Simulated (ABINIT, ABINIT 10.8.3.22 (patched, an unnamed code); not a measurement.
**KBr (Pm-3m): G0W0 with ABINIT, start to end**

Wanted: ground state, empty states, screening and self-energy for KBr (Pm-3m).

Calculated with ABINIT 10.8.3.22 (patched build); LDA and many-body steps on it, plane waves.

## 1. The structure

The structure is cubic, space group Pm-3m (No. 221). The conventional cell has a = 4.043 Å, b = 4.043 Å, c = 4.043 Å, α = 90.00°, β = 90.00°, γ = 90.00°. K has 8 Br at 3.50 Å nearest. Br has 8 K at 3.50 Å nearest. Farther neighbours and most contacts between anions are not listed.

The cell and positions are those that the Materials Project relaxed with its own functionals (PBE, PBE+U or r2SCAN), kept fixed. This is not the form that KBr usually takes at ambient conditions.

## 2. Ground state

This step: ABINIT 10.8.3.22 (patched build); DFT, LDA, plane waves, norm-conserving pseudopotentials.

The ground-state density comes first.

The input, run.abi:

```
acell 3*1.0 Angstrom
rprim 
  4.043499000000 0.000000000000 0.000000000000
  0.000000000000 4.043499000000 0.000000000000
  0.000000000000 0.000000000000 4.043499000000
ntypat 2
znucl 19 35
natom 2
typat 1 2
xred 
  0.000000000000 0.000000000000 0.000000000000
  0.500000000000 0.500000000000 0.500000000000
pp_dirpath "pseudos"
pseudos "K.upf, Br.upf"
ecut 32
ngkpt 6 6 6
nshiftk 1
shiftk 0 0 0
kptopt 1
chksymbreak 0
nband 13
occopt 1
tolvrs 1e-10
nstep 60
prtwf 0
optforces 0
optstress 0
indata_prefix "in"
outdata_prefix "out"
tmpdata_prefix "tmp"
```

On the command line:

```console
> abinit run.abi > log
```

Numbers of over 12 decimals in the logs are rounded to 6 here.

The log of the run:

```text
.Version 10.8.3.22 of ABINIT. v10.8.2 released Aug 2026.

 Symmetries : space group Pm -3 m (#221); Bravais cP (primitive cubic)
================================================================================
 Values of the parameters that define the memory need of the present run
     intxc =       0    ionmov =       0      iscf =       7    lmnmax =       6
     lnmax =       6     mgfft =      40  mpssoang =       3    mqgrid =    3001
     natom =       2  nloc_mem =       1    nspden =       1   nspinor =       1
    nsppol =       1      nsym =      48    n1xccc =    2501    ntypat =       2
    occopt =       1   xclevel =       1
-    mband =          13        mffmem =           1         mkmem =          20
       mpw =        3876          nfft =       64000          nkpt =          20
================================================================================
  Rough estimation (10% accuracy) of disk space for files :
================================================================================

--------------------------------------------------------------------------------
------------- Echo of variables that govern the present computation ------------
--------------------------------------------------------------------------------
 -outvars: echo values of preprocessed input variables --------
            acell      1.8897261259E+00  1.8897261259E+00  1.8897261259E+00 Bohr

      chksymbreak           0
             ecut      3.20000000E+01 Hartree
-          fftalg         112

              ixc       -1012
              kpt      0.00000000E+00  0.00000000E+00  0.00000000E+00
                       1.66666667E-01  0.00000000E+00  0.00000000E+00
                       3.33333333E-01  0.00000000E+00  0.00000000E+00
                       5.00000000E-01  0.00000000E+00  0.00000000E+00
                       1.66666667E-01  1.66666667E-01  0.00000000E+00
                       3.33333333E-01  1.66666667E-01  0.00000000E+00
                       5.00000000E-01  1.66666667E-01  0.00000000E+00
                       3.33333333E-01  3.33333333E-01  0.00000000E+00
                       5.00000000E-01  3.33333333E-01  0.00000000E+00
   [... 9 further rows ...]
                       5.00000000E-01  5.00000000E-01  3.33333333E-01
                       5.00000000E-01  5.00000000E-01  5.00000000E-01
         kptrlatt        6    0    0      0    6    0      0    0    6
          kptrlen      4.58466342E+01
P           mkmem          20
            natom           2
            nband          13
            ngfft          40      40      40
             nkpt          20
            nstep          60
             nsym          48
           ntypat           2
              occ      2.000000  2.000000  2.000000  2.000000  2.000000  2.000000
                       2.000000  2.000000  0.000000  0.000000  0.000000  0.000000
                       0.000000
        optforces           0
        optstress           0
            prtwf           0
            rprim      4.0434990000E+00  0.0000000000E+00  0.0000000000E+00
[...]
spgroup         221

           tolvrs      1.00000000E-10

             xred      0.0000000000E+00  0.0000000000E+00  0.0000000000E+00
[...]
znucl       19.00000   35.00000

================================================================================

 chkinp: Checking input parameters for consistency.

================================================================================
== DATASET  1 ==================================================================
-   mpi_nproc: 1, omp_nthreads: -1 (-1 if OMP is not activated)

--- !DatasetInfo
iteration_state: {dtset: 1, }
dimensions: {natom: 2, nkpt: 20, mband: 13, nsppol: 1, nspinor: 1, nspden: 1, mpw: 3876, }
cutoff_energies: {ecut:  32.0, pawecutdg:  -1.0, }
electrons: {nelect:   1.60000000E+01, charge:   0.00000000E+00, occopt:   1.00000000E+00, tsmear:   1.00000000E-02, }

 Real(R)+Recip(G) space primitive vectors, cartesian coordinates (Bohr,Bohr^-1):
 R(1)=  7.6411057  0.0000000  0.0000000  G(1)=  0.1308711  0.0000000  0.0000000
 R(2)=  0.0000000  7.6411057  0.0000000  G(2)=  0.0000000  0.1308711  0.0000000
 R(3)=  0.0000000  0.0000000  7.6411057  G(3)=  0.0000000  0.0000000  0.1308711
 Unit cell volume ucvol=  4.4613739E+02 bohr^3
 Angles (23,13,12)=  9.00000000E+01  9.00000000E+01  9.00000000E+01 degrees

 getcut: wavevector=  0.0000  0.0000  0.0000  ngfft=  40  40  40
         ecut(hartree)=     32.000   => boxcut(ratio)=   2.05572

--- Pseudopotential description ------------------------------------------------
- K Generated using ONCVPSP code by D. R. Hamann
- 19.00000   9.00000  180309                  znucl, zion, pspdat
12 -1012 2 -1 2170                            pspcod,pspxc,lmax,lloc,mmax
     nproj     2     2     2
  pspatm : epsatm=    8.21740868
         --- l  ekb(1:nproj) -->
[...]
pspatm: atomic psp has been read  and splines computed

- Br Generated using ONCVPSP code by D. R. Hamann
- 35.00000   7.00000  180309                  znucl, zion, pspdat
12 -1012 2 -1 1084                            pspcod,pspxc,lmax,lloc,mmax
     nproj     2     2     2
  pspatm : epsatm=   10.24179696
         --- l  ekb(1:nproj) -->
[...]
2    2.423121    0.400160
 pspatm: atomic psp has been read  and splines computed

   2.95347290E+02                                ecore*ucvol(ha*bohr**3)
--------------------------------------------------------------------------------

_setup2: Arith. and geom. avg. npw (full set) are    3858.338    3858.319

================================================================================

--- !BeginCycle
iteration_state: {dtset: 1, }
solver: {iscf: 7, nstep: 60, nline: 4, wfoptalg: 0, }
tolerances: {tolvrs: 1.00E-10, }

     iter   Etot(hartree)      deltaE(h)  residm     vres2
 ETOT  1  -45.807253811317    -4.581E+01 4.106E-02 6.389E+01
 ETOT  2  -45.827218190999    -1.996E-02 2.124E-02 1.533E+00
 ETOT  3  -45.827415010310    -1.968E-04 2.737E-03 5.344E-01
 ETOT  4  -45.827453503118    -3.849E-05 4.470E-04 6.214E-03
 ETOT  5  -45.827453806413    -3.033E-07 3.262E-04 3.973E-05
 ETOT  6  -45.827453809950    -3.537E-09 3.895E-04 3.577E-06
 ETOT  7  -45.827453810436    -4.866E-10 3.137E-04 8.725E-08
 ETOT  8  -45.827453810457    -2.032E-11 5.596E-04 1.060E-09
 ETOT  9  -45.827453810458    -1.855E-12 3.418E-04 6.624E-12

 At SCF step    9       vres2   =  6.62E-12 < tolvrs=  1.00E-10 =>converged.

--- !ResultsGS
iteration_state: {dtset: 1, }
comment   : Summary of ground state results
lattice_vectors:
- [  7.6411057,   0.0000000,   0.0000000, ]
- [  0.0000000,   7.6411057,   0.0000000, ]
- [  0.0000000,   0.0000000,   7.6411057, ]
lattice_lengths: [   7.64111,    7.64111,    7.64111, ]
lattice_angles: [ 90.000,  90.000,  90.000, ] # degrees, (23, 13, 12)
lattice_volume:   4.4613739E+02
convergence: {deltae: -1.855E-12, res2:  6.624E-12, residm:  3.418E-04, diffor:  0.000E+00, }
etotal    :  -4.58274538E+01
entropy   :   0.00000000E+00
fermie    :   3.43260101E-02
cartesian_stress_tensor: null
pressure_GPa: null
xred      :
- [  0.0000E+00,   0.0000E+00,   0.0000E+00,  K]
- [  5.0000E-01,   5.0000E-01,   5.0000E-01, Br]
cartesian_forces: null
force_length_stats: {min: null, max: null, mean: null, }

 Integrated electronic density in atomic spheres:
 ------------------------------------------------
 Atom  Sphere_radius  Integrated_density
    1        2.00000          6.89846221
    2        2.00000          4.21823221
================================================================================

 ----iterations are completed or convergence reached----

 Mean square residual over all n,k,spin=   30.877E-07; max=  34.182E-05
 reduced coordinates (array xred) for    2 atoms
       0.000000000000      0.000000000000      0.000000000000
       0.500000000000      0.500000000000      0.500000000000
 rms dE/dt=  0.0000E+00; max dE/dt=  0.0000E+00; dE/dt below (all hartree)
    1       0.000000000000      0.000000000000      0.000000000000
    2       0.000000000000      0.000000000000      0.000000000000

 cartesian coordinates (angstrom) at end:
    1      0.000000     0.000000     0.000000
    2      2.021749     2.021749     2.021749
 length scales=  1.889726125908  1.889726125908  1.889726125908 bohr
              =  1.000000000000  1.000000000000  1.000000000000 angstroms
 prteigrs : about to open file out_EIG
 Fermi (or HOMO) energy (hartree) =   0.03433   Average Vxc (hartree)=  -0.31065
 Eigenvalues (hartree) for nkpt=  20  k points:
 kpt#   1, nband= 13, wtk=  0.00463, kpt=  0.0000  0.0000  0.0000 (reduced coord)
  -1.00646   -0.43803   -0.40435   -0.40435   -0.40435    0.02448    0.02448    0.02448
   0.16197    0.23988    0.23988    0.38272    0.38272
 prteigrs : prtvol=0 or 1, do not print more k-points.

--- !EnergyTerms
iteration_state     : {dtset: 1, }
comment             : Components of total free energy in Hartree
kinetic             :  1.46295787532593E+01
hartree             :  8.58922404374380E+00
xc                  : -1.14049161705003E+01
Ewald energy        : -3.07476838419159E+01
psp_core            :  6.62009723704096E-01
local_psp           : -3.41443832685336E+01
non_local_psp       :  6.58871694978418E+00
total_energy        : -4.58274538104584E+01
total_energy_eV     : -1.24702854630624E+03
band_energy         : -5.31307535367187E+00

== END DATASET(S) ==============================================================
================================================================================

 -outvars: echo values of variables after computation  --------
           etotal     -4.5827453810E+01
            nband          13
             nkpt          20
          spgroup         221
 [... the other variables as echoed above ...]

 Calculation completed.
```

Elapsed: 24 s, on 1 MPI rank of Arm Neoverse V1, shared host; peak memory 0.08 GiB.

Numbers from this step:

```yaml
total_energy: -1247.0285 eV
gap: 3.473 eV
k_of_the_valence_top: 0.5, 0.5, 0
k_of_the_conduction_bottom: 0, 0, 0
least_direct_gap: 3.741 eV
```

The gap is indirect, with the least direct gap 0.27 eV higher.

[end of part 1 of 3]

[Paths, hosts, dates, memory and timing lines, banners, echoed tables and standing remarks are left out of the program output.]

[Logs are printed without paths, hosts, clocks, repeated set-up lines and the standing remarks that a program may print on its own settings, such as how far it seeks lower states.]

[Runs of the session that timed out or met a known fault of the program may be left out.]

[Hosts, paths, dates, database ids (printed as entryN), source tags and the programs' standing remarks are cut or masked in the printed files.]

[G0W0 gaps are taken among the corrected bands and points alone; a level outside them can change the order at an edge.]

[Where the unnamed code stands beside ABINIT at settings called matched, ABINIT's density can come from a denser mesh and the files from another edition; pairs whose starting gaps differed by over 0.03 eV were left out, so agreement reads better than it is.]
